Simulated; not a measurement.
**Cost against accuracy in the optics of ZnH2O2 (model structure)**

How far do the settings move the optical read-outs of ZnH2O2 (model structure)? The structure is a model built here, which may or may not match a known phase.

Calculated with an electronic-structure code; DFT, PBE, plane-wave PAW, default files, scalar-relativistic, independent-particle optical response without local fields.

**1. Set-up**

The cell holds 5 atoms: 1 Zn, 2 O and 2 H. Cell: a = 3.310 Å, b = 3.310 Å, c = 31.651 Å, α = 90.0°, β = 90.0°, γ = 120.0°. All Cd replaced by Zn in a single layer of CdH2O2. Vacuum lies along c. The height across the vacuum is the one that the program set for its solve, not the one typed.

**2. Relaxation**

Spectra hang on bond lengths, so the cell is first brought to its minimum.

This step: DFT, PBE, plane-wave PAW, default files, scalar-relativistic, relaxation.

Contents of input.yaml:

```yaml
crystal:
  lattice:
    - [3.30958687, 0.0, 0.0]
    - [-1.65479343, 2.8661863, 0.0]
    - [0.0, 0.0, 20.16976015]
  atoms:
    - { symbol: Zn, position: [0.33333333, 0.66666667, 0.5] }
    - { symbol: O, position: [0.0, 0.0, 0.55214656] }
    - { symbol: O, position: [0.66666667, 0.33333333, 0.44785344] }
    - { symbol: H, position: [0.0, 0.0, 0.59731143] }
    - { symbol: H, position: [0.66666667, 0.33333333, 0.40268857] }
  periodic: [true, true, false]
kpoints:
  mp_grid: { grid: [9, 9, 1] }
scf:
  occupations: { method: fermi_dirac, width: 0.05 }
hamiltonian:
  xc: pbe
  pseudopotentials: { kind: paw }
output:
  forces: true
  stress: true
relax:
  f_tol: 0.02
  max_steps: 50
  cell: {}
```

Launch:

```
> dft run input.yaml --threads 4 --pin off --max-ram 8192MiB --backend cpu --events-out ev --progress --plain --runs-dir out
```

Numbers of over 12 decimals in the logs are rounded to 6 here.

Output:

```text
[...]
cell:  # Å, volume = 287.3663 Å³
    - [3.237866, -2.8241938029550845e-9, 0]
    - [-1.618933, 2.804074, 0]
    - [0, 0, 31.650993]
  atoms:
    - { symbol: Zn, position: [0.333333, 0.666667, 0.318628] }
    - { symbol: O, position: [2.3684757708398865e-17, 2.220446061658022e-17, 0.351098] }
    - { symbol: O, position: [0.666667, 0.333333, 0.286157] }
    - { symbol: H, position: [2.3684757708398862e-17, 2.220446061658022e-17, 0.381654] }
    - { symbol: H, position: [0.666667, 0.333333, 0.255602] }
[key lines of the parts left out:]
SCF converged after 5 iterations
Free energy (F): -4486.219435 eV
Fermi energy:    -2.753650 eV
P = ½ c Tr σ = -0.0201 N/m
```

It took 3.6 s on 4 threads of AMD EPYC 9R45, shared host; peak memory 0.63 GiB; 12 s of CPU time.

With the open boundary the program solves in a cell lengthened to 31.7 Å along the normal; volumes below are of that cell.

Step by step:

```
step  energy less that of the first step (eV)  largest force component (eV/Å)  volume (Å³)
   1                                   0.0000                          3.7974       300.24
   2                                  -0.2088                          0.7931       295.12
   3                                  -0.2301                          0.0733       290.01
   4                                  -0.2321                          0.0202       288.33
   5                                  -0.2323                          0.0055       288.17
  6*                                  -0.2244                          0.0040       288.17
   7                                  -0.2252                          0.0009       287.37
  8*                                  -0.2246                          0.0010       287.37
```

Relaxation steps marked * repeat the geometry before them on a plane-wave basis chosen anew for their cell, so energy and pressure can jump there.

Forces are held to the 12 operations that the run works with; a distortion that breaks them can't arise in this run.

```
cell as run  before  after  change
      a (Å)   3.310  3.238  -2.2 %
      b (Å)   3.310  3.238  -2.2 %
```

The atoms that moved most (Å, along periodic axes as changes of fractional coordinates times the final cell, across vacuum about the mean position):

```
atom     dx     dy      dz  length
  H4  0.000  0.000   0.032   0.032
  H5  0.000  0.000  -0.032   0.032
  O3  0.000  0.000   0.024   0.024
  O2  0.000  0.000  -0.024   0.024
```

Final coordinates:

```xyz
5
Lattice="3.2379 0.0000 0.0000 -1.6189 2.8041 0.0000 0.0000 0.0000 31.6510" Properties=species:S:1:pos:R:3
Zn    0.0000    1.8694   10.0849
O     0.0000    0.0000   11.1126
O     1.6189    0.9347    9.0572
H     0.0000    0.0000   12.0797
H     1.6189    0.9347    8.0900
```

The relaxation ends with a largest force component of 0.0010 eV/Å.

**3. Spectrum**

The spectrum is a sum over vertical transitions between filled and empty bands at the fixed density, so many empty bands are needed.

This step: DFT, PBE, plane-wave PAW, default files, scalar-relativistic, independent-particle optical response without local fields.

Contents of input.yaml:

```yaml
crystal:
  lattice:
    - [3.2378661932, -2.8e-09, 0.0]
    - [-1.6189330942, 2.8040743788, 0.0]
    - [0.0, 0.0, 18.99]
  atoms:
    - { symbol: Zn, position: [0.3333333333, 0.6666666667, 0.5] }
    - { symbol: O, position: [0.0, 0.0, 0.5541188449] }
    - { symbol: O, position: [0.6666666667, 0.3333333333, 0.4458811551] }
    - { symbol: H, position: [0.0, 0.0, 0.6050465996] }
    - { symbol: H, position: [0.6666666667, 0.3333333333, 0.3949534004] }
kpoints:
  mp_grid: { grid: [9, 9, 1] }
scf:
  occupations: { method: fixed }
hamiltonian:
  xc: pbe
  pseudopotentials: { kind: paw }
output:
  optics:
    e_range: [0, 20]
    de: 0.05
    sigma: 0.05
    nscf_kmesh: { grid: [15, 15, 1] }
    bands: { spectra_wanted_up_to: 20 }
```

Output:

```text
[...]
Crystal: 5 atoms, lattice volume = 172.414 Å³
Basis set: ecut = 420 eV, 3447 PW (Γ)
Bands: 18, of which v1, the nominal top of the filled ones, is band 13 counted from 1 (12 counted from 0)
[...]
k-points: 12 of 81
[...]
SCF 1 converged in 9 iterations: F = -4486.219459 eV  dr2 = 7.30e-12
[...]
SCF converged after 9 iterations
Free energy (F): -4486.219459 eV
[...]
Fermi energy:    -2.035416 eV
[...]
(head of the table of spectra)
# eps_inf(xx yy zz) = 1.622093 1.622093 1.559165
# eps_inf_bands = all
# eps_inf_summed_bands(xx yy zz) = 1.588665 1.588665 1.530247
# eps_inf_completed(xx yy zz) = 1.622093 1.622093 1.559165
# k_sum = mesh_cells
# eps2_relative_error = 0.0005
# eps_inf_relative_error = 0.0045
# f_sum_n_eff(xx yy zz) = 10.665297 10.665297 12.047974 of n_electrons = 26.000000
# f_sum_n_eff_momentum_only(xx yy zz) = 9.946811 9.946811 11.188460
# n_bands = 68
# n_bands_set_by = photon_energy
# valid_up_to_ev = 25.935939
# evaluated_top_ev = 48.800000
# all_electron_strengths = true
# band_completion = completed
# lanczos_steps = 7
# wanted_up_to_ev = 20.000000
# change_inside_cells = 0.0004 (estimated)
```

Run time: 6.2 s. Hardware: 4 threads; peak memory 1.1 GiB.

Numbers from this step:

| Property | Result |
| --- | --- |
| static polarisability along x | 0.9401 Å |
| onset (0.5 % absorbance, or the direct gap if higher) | 3.114 eV |
| strongest absorbance peak | 14.24 eV |
| peak absorbance | 12.01 % |
| least direct gap on the mesh | 2.366 eV |
| bands summed | 68 |
| spectra valid up to | 25.94 eV |
| program's estimate of the k-sum error in Im epsilon | 0.05 % |
| electrons in the f-sum | 10.67 |

The absorbance of the free sheet, E ∥ x or y has structure finer than the step of the table below, so its rows give means over 1 eV, whole bins alone (the curve runs from 0 to 20 eV). Peaks (eV: height): 9.2: 6.52, 10.8: 6.45, 14.2: 12.0, 14.9: 11.3, 16.8: 6.47, 18.5: 5.46, 19.4: 5.39.

Absorbance of the free sheet, E ∥ x or y against photon energy; means over each step:

```
photon energy (eV)  absorbance of the free sheet, E ∥ x or y (%)
                 1                                             0
                 2                                       0.00632
                 3                                         0.689
                 4                                          1.60
                 5                                          1.32
                 6                                          1.85
                 7                                          2.86
                 8                                          3.73
                 9                                          5.91
                10                                          5.51
                11                                          5.52
                12                                          5.17
                13                                          6.48
                14                                          8.72
                15                                          7.52
                16                                          5.81
                17                                          5.12
                18                                          4.75
                19                                          4.54
```

**4. Uniaxial strain, x +2.0 %**

Deforming the cell changes overlaps and with them gaps and oscillator strengths.

Edit input.yaml of step 3 so:

```diff
@@ -2,4 +2,4 @@
   lattice:
-    - [3.2378661932, -2.8e-09, 0.0]
-    - [-1.6189330942, 2.8040743788, 0.0]
+    - [3.3026235171, -2.8e-09, 0.0]
+    - [-1.6513117561, 2.8040743788, 0.0]
     - [0.0, 0.0, 18.99]
@@ -23,3 +23,3 @@
     sigma: 0.05
-    nscf_kmesh: { grid: [15, 15, 1] }
+    nscf_kmesh: { grid: [14, 14, 1] }
     bands: { spectra_wanted_up_to: 20 }
```

Output:

```text
[...]
Crystal: 5 atoms, lattice volume = 175.863 Å³
Basis set: ecut = 420 eV, 3503 PW (Γ)
Bands: 18, of which v1, the nominal top of the filled ones, is band 13 counted from 1 (12 counted from 0)
[...]
k-points: 25 of 81
[...]
SCF 1 converged in 10 iterations: F = -4486.211056 eV  dr2 = 1.07e-13
[...]
SCF converged after 10 iterations
Free energy (F): -4486.211056 eV
[...]
Fermi energy:    -2.153926 eV
[...]
(head of the table of spectra)
# eps_inf(xx yy zz) = 1.625173 1.621286 1.549824
# eps_inf_bands = all
# eps_inf_summed_bands(xx yy zz) = 1.592330 1.588499 1.521505
# eps_inf_completed(xx yy zz) = 1.625173 1.621286 1.549824
# k_sum = mesh_cells
# eps2_relative_error = 0.0020
# eps_inf_relative_error = 0.0045
# f_sum_n_eff(xx yy zz) = 10.649332 10.656226 12.043832 of n_electrons = 26.000000
# f_sum_n_eff_momentum_only(xx yy zz) = 9.951580 9.963811 11.201987
# n_bands = 69
# n_bands_set_by = photon_energy
# valid_up_to_ev = 25.862725
# evaluated_top_ev = 49.050000
# all_electron_strengths = true
# band_completion = completed
# lanczos_steps = 7
# wanted_up_to_ev = 20.000000
# change_inside_cells = 0.0005 (estimated)
```

Run time: 10 s. Hardware: 4 threads; peak memory 1.3 GiB.

Read-outs, printed or worked out from the files:

* static polarisability along x: 0.9447 Å
* onset (0.5 % absorbance, or the direct gap if higher): 3.230 eV
* strongest absorbance peak: 14.26 eV
* peak absorbance: 9.883 %
* least direct gap on the mesh: 2.399 eV
* bands summed: 69
* spectra valid up to: 25.86 eV
* program's estimate of the k-sum error in Im epsilon: 0.2 %
* electrons in the f-sum: 10.65

The atoms keep their fractional positions in the strained cell; they aren't relaxed.

The static polarisability goes from 0.940 to 0.945 Å, the least direct gap goes from 2.37 to 2.40 eV, the onset goes from 3.11 to 3.23 eV and the strongest peak hardly moves (14.24 to 14.26 eV), at 1.7 times the base run's time.

**5. Results**

```
static polarisability along x                         : 0.940 Å
onset (0.5 % absorbance, or the direct gap if higher) : 3.11 eV
strongest absorbance peak                             : 14.2 eV
peak absorbance                                       : 12.0 %
```

In words: The static polarisability changes by under 1 % in “uniaxial strain, x +2.0 %”. The absorbance passes 0.5 % only at 3.11 eV, 0.75 eV above the least direct gap: the lowest transitions are weak or forbidden for this polarisation, or few states take part. Excitons and phonon-assisted transitions are missing, and so are local fields; PBE gaps are as a rule too small, which pulls the onset down and the polarisability up. In the base run ε includes the program's bounded estimate of what the bands above those summed add. In the base run the cell is 19.0 Å high, and the in-plane polarisability is (ε − 1) times that height over 4π; a run in another cell uses its own height.

[Logs are printed without paths, hosts, clocks, repeated set-up lines and the standing remarks that a program may print on its own settings, such as how far it seeks lower states.]

[Hosts, paths, dates, database ids (printed as entryN), source tags and the programs' standing remarks are cut or masked in the printed files.]
